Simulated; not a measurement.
# Quasi-harmonic thermodynamics of Mg3Sb2 (P-3m1), part 2 of 2

How much does Mg3Sb2 expand with temperature?

DFT LDA, scalar-relativistic, plane waves, PAW; PAW set soft_1.

So far. Step 2 (A first coarse run): The start is under -2.0 GPa at this level and looks like an insulator or semiconductor on this mesh. Step 4 (Tight relaxation): The residual pressure is 0.0047 GPa, small enough for phonons. The relaxed cell has a = 4.499, c = 7.116 Å (conventional setting).

The database entry behind the starting cell differs from later determinations by our own check (about 0.5 % long), so it need not match the best structure at ambient conditions.

## Step 5: Phonons on strained cells

Thermal expansion follows from how the free energy of the vibrations (and of the electrons in a metal) changes with strain, so the program makes strained cells, their phonons and a fit in one run.

Contents of input.yaml:

```yaml
crystal:
  lattice:
    - [4.4986178578, 0.0, 0.0]
    - [-2.2493089289, 3.8959173467, 0.0]
    - [0.0, 0.0, 7.1157571273]
  atoms:
    - { symbol: Mg, position: [0.3333333333, 0.6666666667, 0.6322699423] }
    - { symbol: Mg, position: [0.6666666667, 0.3333333333, 0.3677300577] }
    - { symbol: Mg, position: [0.0, 0.0, 0.0] }
    - { symbol: Sb, position: [0.3333333333, 0.6666666667, 0.2246026734] }
    - { symbol: Sb, position: [0.6666666667, 0.3333333333, 0.7753973266] }
kpoints:
  mp_grid: { grid: [10, 10, 6] }
hamiltonian:
  xc: lda
  pseudopotentials: { kind: paw, paw: { folder: soft_1 }, xc_functional: pbe }
scf:
  occupations: { method: gaussian, width: 0.01 }
  lower_state_search: "off"
output:
  eigenvalues: true
phonons:
  method: dfpt
  qmesh: [2, 2, 1]
  temperatures: { t_max: 800.0, t_step: 50 }
  thermal_expansion: {}
```

Run with:

```
$ dft run input.yaml --threads 4 --pin off --max-ram 16384MiB --backend cpu --events-out ev --progress --plain --runs-dir out
```

Numbers of over 12 decimals in the logs are rounded to 6 here.

Output:

```text
[...]
Crystal: 5 atoms, lattice volume = 124.712 Å³
Basis set: ecut = 487.2 eV, 2983 PW (Γ), exchange–correlation on 72×72×108 points (8 copies of the dense FFT grid, shifted against one another)
Bands: 36, of which v1, the nominal top of the filled ones, is band 30 counted from 1 (29 counted from 0)
Symmetry: 12 space group operations
[...]
k-points: 72 of 600
[...]
SCF iter   1: F=—  HF=-18378.849072 eV  |F-HF|=—  |Δ(HF+E_count)|=         —  Δρ=2.78e-2  dr2=1.22e0  ethr=3.10e-3  ⟨swp⟩=8.2  Hψ=12627  notcnv=0
[...]
SCF iter  10: F=-18378.609027 eV  HF=-18378.609027 eV  |F-HF|=7.28e-12  |Δ(HF+E_count)|=  8.73e-11  Δρ=1.33e-7  dr2=1.95e-11  ethr=1.00e-12  ⟨swp⟩=11.7  Hψ=12777  notcnv=0
SCF 1 converged in 10 iterations: F = -18378.609027 eV  dr2 = 1.95e-11
[...]
relax step   1: F+E_penalty+E_count = -18378.60902677 eV  Δ(F+E_penalty+E_count) = +0.000e0 eV  max|allowed force component| = 9.493e-4 eV/Å  Δτ_max = 0.0000 Å  (10 SCF iters, accepted)
[...]
SCF iter   5: F=-18378.609027 eV  HF=-18378.609027 eV  |F-HF|=7.28e-12  |Δ(HF+E_count)|=  3.64e-12  Δρ=5.77e-8  dr2=7.58e-12  ethr=1.00e-12  ⟨swp⟩=4.0  Hψ=8497  notcnv=0
SCF 2 converged in 5 iterations: F = -18378.609027 eV  dr2 = 7.58e-12
relax step   2: F+E_penalty+E_count = -18378.60902681 eV  Δ(F+E_penalty+E_count) = -4.612e-8 eV  max|allowed force component| = 8.430e-4 eV/Å  Δτ_max = 0.0003 Å  (5 SCF iters, accepted)
SCF iter   1: F=—  HF=-18378.609027 eV  |F-HF|=—  |Δ(HF+E_count)|=         —  Δρ=4.56e-6  dr2=2.21e-8  ethr=2.93e-10  ⟨swp⟩=3.1  Hψ=5205  notcnv=0
[...]
SCF iter   4: F=-18378.609027 eV  HF=-18378.609027 eV  |F-HF|=3.64e-12  |Δ(HF+E_count)|=  7.28e-12  Δρ=6.66e-8  dr2=1.38e-11  ethr=1.00e-12  ⟨swp⟩=7.8  Hψ=10817  notcnv=0
SCF 3 converged in 4 iterations: F = -18378.609027 eV  dr2 = 1.38e-11
relax step   3: F+E_penalty+E_count = -18378.60902693 eV  Δ(F+E_penalty+E_count) = -1.106e-7 eV  max|allowed force component| = 4.044e-5 eV/Å  Δτ_max = 0.0001 Å  (4 SCF iters, accepted)
SCF iter   1: F=—  HF=-18378.609027 eV  |F-HF|=—  |Δ(HF+E_count)|=         —  Δρ=2.86e-7  dr2=1.62e-10  ethr=1.28e-12  ⟨swp⟩=3.0  Hψ=7019  notcnv=0
SCF iter   2: F=-18378.609027 eV  HF=-18378.609027 eV  |F-HF|=1.46e-11  |Δ(HF+E_count)|=  2.91e-11  Δρ=1.51e-7  dr2=2.93e-11  ethr=1.00e-12  ⟨swp⟩=3.9  Hψ=10058  notcnv=0
SCF 4 converged in 2 iterations: F = -18378.609027 eV  dr2 = 2.93e-11
relax step   4: F+E_penalty+E_count = -18378.60902693 eV  Δ(F+E_penalty+E_count) = -3.638e-10 eV  max|allowed force component| = 9.536e-6 eV/Å  Δτ_max = 0.0000 Å  (2 SCF iters, accepted)
SCF converged after 2 iterations
Free energy (F): -18378.609027 eV
[...]
Internal energy: -18378.609027 eV  (E = F + TS)
E sigma→0 (E₀):  -18378.609027 eV
Fermi energy:    7.790329 eV
[...]
--- Stress (GPa, compression-positive) ---
        0.003781       0.000000       0.000000
        0.000000       0.003781       0.000000
        0.000000       0.000000       0.000971
  P = ⅓ Tr σ = 0.0028 GPa (0.028 kbar)
--- Band table (eV; the first three rows and the last of 72) ---
  k-point 0: bands = [... 26 lower, 6.5754, 7.3103, 7.3103, 7.7335, 8.9317, 8.9717, 10.8147, 10.8147, ... 2 higher]
  k-point 1: bands = [... 26 lower, 6.6210, 6.9378, 7.2598, 7.2598, 9.0456, 9.4864, 10.6746, 10.6746, ... 2 higher]
  k-point 2: bands = [... 26 lower, 6.7488, 6.7488, 7.1204, 7.1204, 9.2655, 9.8096, 10.5087, 10.5087, ... 2 higher]
  k-point 71: bands = [... 26 lower, 3.7547, 4.3561, 6.6409, 6.6729, 9.4510, 9.5182, 10.3517, 10.4554, ... 2 higher]
── thermal expansion: 5 new cells, 5 in all ──
thermal expansion: relaxation of cell 2
thermal expansion: relaxation of cell 3
thermal expansion: relaxation of cell 4
thermal expansion: relaxation of cell 5
── thermal expansion: 3 new cells, 8 in all ──
thermal expansion: relaxation of cell 6
thermal expansion: electrons of cell 6
thermal expansion: phonons of cell 6
WARN: thermal expansion, phonons of cell 6: eigensolver did not converge (k=4): 1 band(s) unlocked after 20 sweeps at ethr=2.13e-12 eV (storage-precision floor; scheduled 1.00e-12 eV) (lowest unlocked band 35, counted from 0; max residual 2.91e-6 eV among the unlocked bands, 2.91e-6 eV over every band)
thermal expansion: relaxation of cell 7
thermal expansion: relaxation of cell 8
thermal expansion: electrons of cell 1
thermal expansion: electrons of cell 2
thermal expansion: electrons of cell 3
thermal expansion: electrons of cell 4
thermal expansion: electrons of cell 5
thermal expansion: electrons of cell 7
thermal expansion: electrons of cell 8
thermal expansion: phonons of cell 7
[...]
thermal expansion: phonons of cell 8
[...]
── thermal expansion: 10 new cells, 18 in all ──
thermal expansion: relaxation of cell 9
thermal expansion: relaxation of cell 10
thermal expansion: relaxation of cell 11
thermal expansion: relaxation of cell 12
thermal expansion: relaxation of cell 13
thermal expansion: relaxation of cell 14
thermal expansion: relaxation of cell 15
thermal expansion: relaxation of cell 16
thermal expansion: relaxation of cell 17
thermal expansion: relaxation of cell 18
thermal expansion: electrons of cell 9
thermal expansion: electrons of cell 10
thermal expansion: electrons of cell 11
thermal expansion: electrons of cell 12
thermal expansion: electrons of cell 13
thermal expansion: electrons of cell 14
thermal expansion: electrons of cell 15
thermal expansion: electrons of cell 16
thermal expansion: electrons of cell 17
thermal expansion: electrons of cell 18
thermal expansion: phonons of cell 9
[...]
thermal expansion: phonons of cell 10
[...]
thermal expansion: phonons of cell 11
[...]
thermal expansion: phonons of cell 12
[...]
thermal expansion: phonons of cell 13
[...]
WARN: thermal expansion: eigensolver_not_converged in the phonons of 8 cells: 6, 7, 8, 9, 10, 11, 12, 13
WARN: thermal expansion: phonon_interpolation_lacks_dipole_term in the phonons of 8 cells: 6, 7, 8, 9, 10, 11, 12, 13
--- Relaxed structure (4 steps of the walk, 4 accepted, 0 SCFs on fresh bases) ---
  F+E_penalty+E_count = -18378.60902693 eV   max|allowed force component| = 9.536e-6 eV/Å
  atoms:
    - { symbol: Mg, position: [0.333333, 0.666667, 0.632261] }
    - { symbol: Mg, position: [0.666667, 0.333333, 0.367739] }
    - { symbol: Mg, position: [0, 0, 0.0] }
    - { symbol: Sb, position: [0.333333, 0.666667, 0.224581] }
    - { symbol: Sb, position: [0.666667, 0.333333, 0.775419] }
--- Thermal expansion: 18 cells in 3 rounds, 0 GPa ---
  no lower state was looked for at cell 6: scf.lower_state_search: off
  without vibrations: a 4.49875, b 4.49875, c 7.11572 Å, V 124.7193 Å³, B 47.67 GPa
  at 0 K: a 4.50831, b 4.50831, c 7.12950 Å, V 125.4923 Å³, B 46.75 GPa
  zero-point expansion: a +0.212, b +0.212, c +0.194, V +0.620 %
      T/K        a/Å        b/Å        c/Å       V/Å³ | expansion of a, b, c, V (1e-6/K)   | that of V in the mean from 25 °C | C_P, C_V (J/mol K of the cell) | B_T, B_S (GPa)
     0.00    4.50831    4.50831    7.12950   125.4923 |    0.00    0.00    0.00    0.00 |   39.67 |     0.000     0.000 |    46.75    46.75
   100.00    4.51019    4.51019    7.13580   125.7081 |   10.21   10.21   17.10   37.53 |   51.12 |    84.848    84.358 |    45.96    46.22
   200.00    4.51621    4.51621    7.15005   126.2956 |   15.45   15.45   21.82   52.72 |   56.06 |   113.269   111.396 |    44.31    45.06
   298.15    4.52359    4.52359    7.16617   126.9944 |   17.65   17.65   23.97   59.27 |       - |   121.870   118.470 |    42.44    43.66
   350.00    4.52784    4.52784    7.17527   127.3948 |   18.57   18.57   25.01   62.16 |   60.82 |   124.483   120.192 |    41.36    42.84
   450.00    4.53665    4.53665    7.19402   128.2253 |   20.33   20.33   27.25   67.90 |   63.83 |   128.335   122.073 |    39.09    41.09
   550.00    4.54632    4.54632    7.21464   129.1414 |   22.30   22.30   30.13   74.74 |   67.13 |   131.820   123.093 |    36.52    39.11
   650.00    4.55701    4.55701    7.23778   130.1653 |   24.74   24.74   34.16   83.64 |   70.97 |   135.733   123.751 |    33.61    36.87
   750.00    4.56900    4.56900    7.26456   131.3353 |   27.98   27.98   40.14   96.10 |   75.65 |   140.832   124.252 |    30.27    34.30
   800.00    4.57563    4.57563    7.27989   131.9946 |   30.09   30.09   44.33  104.51 |   78.46 |   144.191   124.477 |    28.38    32.88
  stiffness (GPa) against the strains that keep the symmetry, 3 along the crystal's axis
    without vibrations: C11 + C12 122.87, C13 24.37, C33 87.15
  the static fit leaves 0.000 meV an atom of the energies and, of the stresses, 0.000 GPa of each cell's largest along a strain (root mean squares over the cells), whose Pulay part it has at -0.005 GPa
  vibrations' free energy: its fit leaves 0.0033 meV an atom at the most
  the electrons' free energy at temperature is in it; its fit leaves 0.0007 meV an atom at the most
  free energies summed between the sampled wave vectors
  estimated error of the fitted expansion in any direction: up to 6.330e-6/K, at 800 K (an estimate, not a bound: it was exceeded on models of known expansion)
  by sums over the sampled wave vectors an expansion of the volume parts by up to 3.31e-6/K
  by a static energy of one degree less an expansion of the volume parts by up to 0.10e-6/K
  band gaps on the cells' k-points are 0.020 to 0.202 eV
  eigensolver_not_converged in the phonons of 8 cells: 6, 7, 8, 9, 10, 11, 12, 13
  phonon_interpolation_lacks_dipole_term in the phonons of 8 cells: 6, 7, 8, 9, 10, 11, 12, 13
```

Elapsed: 83 min, on 4 threads of Arm Neoverse V1, shared host; peak memory 3.3 GiB; 5.4 h of CPU time.

Numbers from this step:

```
pressure                                         : 0.002844 GPa
gap on the k-mesh                                : 0.1152 eV
volume expansion coefficient at 298 K            : 59.27 1e-6/K
C_P at 298 K                                     : 24.37 J/mol-atom/K
entropy at 298 K                                 : 37.66 J/mol-atom/K
isothermal bulk modulus at 298 K                 : 42.45 GPa
Grüneisen parameter at 298 K                     : 1.624
volume at 298 K                                  : 25.40 Å³/atom
principal linear expansion coefficients at 298 K : 17.65, 17.65, 23.97 1e-6/K
```

Strained cells of the study; zero-point energy where phonons were solved; the pressures are stresses at a fixed cutoff and can carry an offset from the finite basis. Expansion cells, by row:

| cell | \|a\| (Å) | \|b\| (Å) | \|c\| (Å) | V (Å³/atom) | E - E_lowest (meV/atom) | pressure, compression positive (GPa) | gap (eV) | zero-point energy (meV/atom) |
| --- | --- | --- | --- | --- | --- | --- | --- | --- |
| 1 | 4.499 | 4.499 | 7.116 | 24.94 | 0 | -0.003 | 0.1152 | - |
| 2 | 4.535 | 4.535 | 7.173 | 25.55 | 2.078 | -1.089 | 0.09154 | - |
| 3 | 4.463 | 4.463 | 7.059 | 24.35 | 2.176 | 1.2 | 0.1378 | - |
| 4 | 4.477 | 4.477 | 7.186 | 24.94 | 0.758 | 0.038 | 0.202 | - |
| 5 | 4.521 | 4.521 | 7.046 | 24.94 | 0.731 | -0.036 | 0.02889 | - |
| 6 | 4.499 | 4.499 | 7.116 | 24.95 | 0 | -0.016 | 0.1143 | 28.39 |
| 7 | 4.522 | 4.522 | 7.151 | 25.33 | 0.848 | -0.708 | 0.09957 | 27.71 |
| 8 | 4.488 | 4.488 | 7.151 | 24.95 | 0.183 | 0.004 | 0.1576 | 28.42 |
| 9 | 4.543 | 4.543 | 7.211 | 25.78 | 3.912 | -1.459 | 0.1021 | 26.91 |
| 10 | 4.565 | 4.565 | 7.26 | 26.2 | 8.654 | -2.106 | 0.09428 | 26.17 |
| 11 | 4.587 | 4.587 | 7.308 | 26.63 | 15.16 | -2.705 | 0.08544 | 25.43 |
| 12 | 4.556 | 4.556 | 7.181 | 25.82 | 4.409 | -1.547 | 0.06069 | 26.81 |
| 13 | 4.573 | 4.573 | 7.34 | 26.59 | 14.75 | -2.623 | 0.1244 | 25.52 |
| 14 | 4.455 | 4.455 | 7.045 | 24.21 | 3.36 | 1.508 | 0.1423 | - |
| 15 | 4.477 | 4.477 | 7.08 | 24.58 | 0.819 | 0.722 | 0.1285 | - |
| 16 | 4.619 | 4.619 | 7.379 | 27.27 | 27.54 | -3.493 | 0.07097 | - |
| 17 | 4.516 | 4.516 | 7.274 | 25.69 | 4.08 | -1.277 | 0.1859 | - |
| 18 | 4.57 | 4.57 | 7.15 | 25.86 | 5.283 | -1.631 | 0.01995 | - |

Quasi-harmonic; a, b, c are the run's own cell vectors. Expansion, by row:

| T (K) | a (Å) | b (Å) | c (Å) | alpha (deg) | beta (deg) | gamma (deg) | cell volume (Å³/cell) | alpha_a (1e-6/K) | alpha_b (1e-6/K) | alpha_c (1e-6/K) | alpha_V (1e-6/K) | C_P (J/mol-atom/K) | C_V (J/mol-atom/K) | S (J/mol-atom/K) | B_T (GPa) | B_S (GPa) | Grueneisen | extrapolation | fit error (1e-6/K) |
| --- | --- | --- | --- | --- | --- | --- | --- | --- | --- | --- | --- | --- | --- | --- | --- | --- | --- | --- | --- |
| 0 | 4.508 | 4.508 | 7.13 | 90 | 90 | 120 | 125.5 | 0 | 0 | 0 | 0 | 0 | 0 | 0 | 46.75 | 46.75 | - | 0 | 0 |
| 50 | 4.509 | 4.509 | 7.131 | 90 | 90 | 120 | 125.5 | 3.8 | 3.8 | 9.51 | 17.11 | 8.951 | 8.941 | 5.311 | 46.58 | 46.63 | 1.348 | 0 | 0.54 |
| 100 | 4.51 | 4.51 | 7.136 | 90 | 90 | 120 | 125.7 | 10.21 | 10.21 | 17.1 | 37.53 | 16.97 | 16.87 | 14.28 | 45.96 | 46.22 | 1.548 | 0 | 0.62 |
| 150 | 4.513 | 4.513 | 7.143 | 90 | 90 | 120 | 126 | 13.59 | 13.59 | 20.17 | 47.35 | 20.78 | 20.55 | 21.98 | 45.17 | 45.68 | 1.579 | 0 | 0.65 |
| 200 | 4.516 | 4.516 | 7.15 | 90 | 90 | 120 | 126.3 | 15.45 | 15.45 | 21.82 | 52.72 | 22.65 | 22.28 | 28.24 | 44.31 | 45.06 | 1.595 | 0 | 0.67 |
| 250 | 4.52 | 4.52 | 7.158 | 90 | 90 | 120 | 126.6 | 16.7 | 16.7 | 22.99 | 56.38 | 23.71 | 23.18 | 33.42 | 43.39 | 44.37 | 1.609 | 0 | 0.73 |
| 298.1 | 4.524 | 4.524 | 7.166 | 90 | 90 | 120 | 127 | 17.65 | 17.65 | 23.97 | 59.27 | 24.37 | 23.69 | 37.66 | 42.44 | 43.66 | 1.624 | 0 | 0.83 |
| 300 | 4.524 | 4.524 | 7.166 | 90 | 90 | 120 | 127 | 17.68 | 17.68 | 24.01 | 59.38 | 24.39 | 23.71 | 37.81 | 42.41 | 43.63 | 1.625 | 0 | 0.84 |
| 350 | 4.528 | 4.528 | 7.175 | 90 | 90 | 120 | 127.4 | 18.57 | 18.57 | 25.01 | 62.16 | 24.9 | 24.04 | 41.61 | 41.36 | 42.84 | 1.641 | 0 | 0.92 |
| 400 | 4.532 | 4.532 | 7.184 | 90 | 90 | 120 | 127.8 | 19.44 | 19.44 | 26.07 | 64.95 | 25.3 | 24.26 | 44.96 | 40.26 | 42 | 1.659 | 0 | 1.01 |
| 450 | 4.537 | 4.537 | 7.194 | 90 | 90 | 120 | 128.2 | 20.33 | 20.33 | 27.25 | 67.9 | 25.67 | 24.41 | 47.96 | 39.09 | 41.09 | 1.679 | 0 | 1.1 |
| 500 | 4.541 | 4.541 | 7.204 | 90 | 90 | 120 | 128.7 | 21.27 | 21.27 | 28.58 | 71.13 | 26.01 | 24.53 | 50.68 | 37.84 | 40.13 | 1.701 | 0 | 1.17 |
| 550 | 4.546 | 4.546 | 7.215 | 90 | 90 | 120 | 129.1 | 22.3 | 22.3 | 30.13 | 74.74 | 26.36 | 24.62 | 53.18 | 36.52 | 39.11 | 1.725 | 0 | 1.29 |
| 600 | 4.552 | 4.552 | 7.226 | 90 | 90 | 120 | 129.6 | 23.45 | 23.45 | 31.96 | 78.86 | 26.74 | 24.69 | 55.49 | 35.12 | 38.02 | 1.751 | 0 | 1.53 |
| 650 | 4.557 | 4.557 | 7.238 | 90 | 90 | 120 | 130.2 | 24.74 | 24.74 | 34.16 | 83.64 | 27.15 | 24.75 | 57.65 | 33.61 | 36.87 | 1.781 | 0 | 1.9 |
| 700 | 4.563 | 4.563 | 7.251 | 90 | 90 | 120 | 130.7 | 26.23 | 26.23 | 36.83 | 89.29 | 27.61 | 24.8 | 59.67 | 32 | 35.63 | 1.814 | 0 | 2.35 |
| 750 | 4.569 | 4.569 | 7.265 | 90 | 90 | 120 | 131.3 | 27.98 | 27.98 | 40.14 | 96.1 | 28.17 | 24.85 | 61.6 | 30.27 | 34.3 | 1.851 | 0 | 3.32 |
| 800 | 4.576 | 4.576 | 7.28 | 90 | 90 | 120 | 132 | 30.09 | 30.09 | 44.33 | 104.5 | 28.84 | 24.89 | 63.44 | 28.38 | 32.88 | 1.894 | 0 | 6.33 |

Expansion coefficient against temperature; values in 1e-6/K:

| temperature (K) | volume | principal 1 | principal 3 |
| --- | --- | --- | --- |
| 0 | 0 | 0 | 0 |
| 50 | 17.1 | 3.8 | 9.51 |
| 100 | 37.5 | 10.2 | 17.1 |
| 150 | 47.4 | 13.6 | 20.2 |
| 200 | 52.7 | 15.4 | 21.8 |
| 250 | 56.4 | 16.7 | 23.0 |
| 298 | 59.3 | 17.6 | 24.0 |
| 300 | 59.4 | 17.7 | 24.0 |
| 350 | 62.2 | 18.6 | 25.0 |
| 400 | 65.0 | 19.4 | 26.1 |
| 450 | 67.9 | 20.3 | 27.2 |
| 500 | 71.1 | 21.3 | 28.6 |
| 550 | 74.7 | 22.3 | 30.1 |
| 600 | 78.9 | 23.4 | 32.0 |
| 650 | 83.6 | 24.7 | 34.2 |
| 700 | 89.3 | 26.2 | 36.8 |
| 750 | 96.1 | 28.0 | 40.1 |
| 800 | 105 | 30.1 | 44.3 |

At 298 K the volume expansion is 59.3 × 10⁻⁶/K and B_T is 42.4 GPa. The program raised the cutoff to 487.2 eV by itself: with no cutoff typed, the study takes about 1.16 times the default for its relaxations and scales it with the volume for the phonons.

## Step 6: Results

* settings of these figures: LDA, 487.2 eV, k 10×10×6, q 2×2×1
* volume expansion coefficient at 298 K: 59.27 1e-6/K
* C_P at 298 K: 24.37 J/mol-atom/K
* entropy at 298 K: 37.66 J/mol-atom/K
* isothermal bulk modulus at 298 K: 42.45 GPa
* Grüneisen parameter at 298 K: 1.624
* volume at 298 K: 25.40 Å³/atom
* principal linear expansion coefficients at 298 K: 17.65, 17.65, 23.97 1e-6/K

Near room temperature Mg3Sb2 expands by 59.3 × 10⁻⁶/K in volume by LDA, with C_P = 24.4 J/(mol K) per mole of atoms and B_T = 42.4 GPa. The expansion is anisotropic: the principal values at 298 K run from 17.6 to 24.0 × 10⁻⁶/K. At some temperatures (first at 800 K) the program's own estimate of the fit error is large against the linear coefficients, so those rows are unreliable. Between 298.15 and 800 K the bulk modulus falls by 33 % and the Grüneisen parameter grows; in this range the quasi-harmonic approximation, which lacks anharmonicity at fixed volume, tends to overshoot. C_P at room temperature is 98 % of the classical 3R an atom; C_V is 95 %, and the rest is expansion work. The log notes that a few bands missed the eigensolver's threshold in the phonon runs. The program warned that the phonons of some cells were interpolated without the dipole term. The PAW files were made for PBE and are used here under another functional, for which the program regenerates the frozen cores.

[Logs are printed without paths, hosts, clocks, repeated set-up lines and the standing remarks that a program may print on its own settings, such as how far it seeks lower states.]

[Hosts, paths, dates, database ids (printed as entryN), source tags and the programs' standing remarks are cut or masked in the printed files.]

[A step with changed settings may run another functional than the one named; its input shows which.]
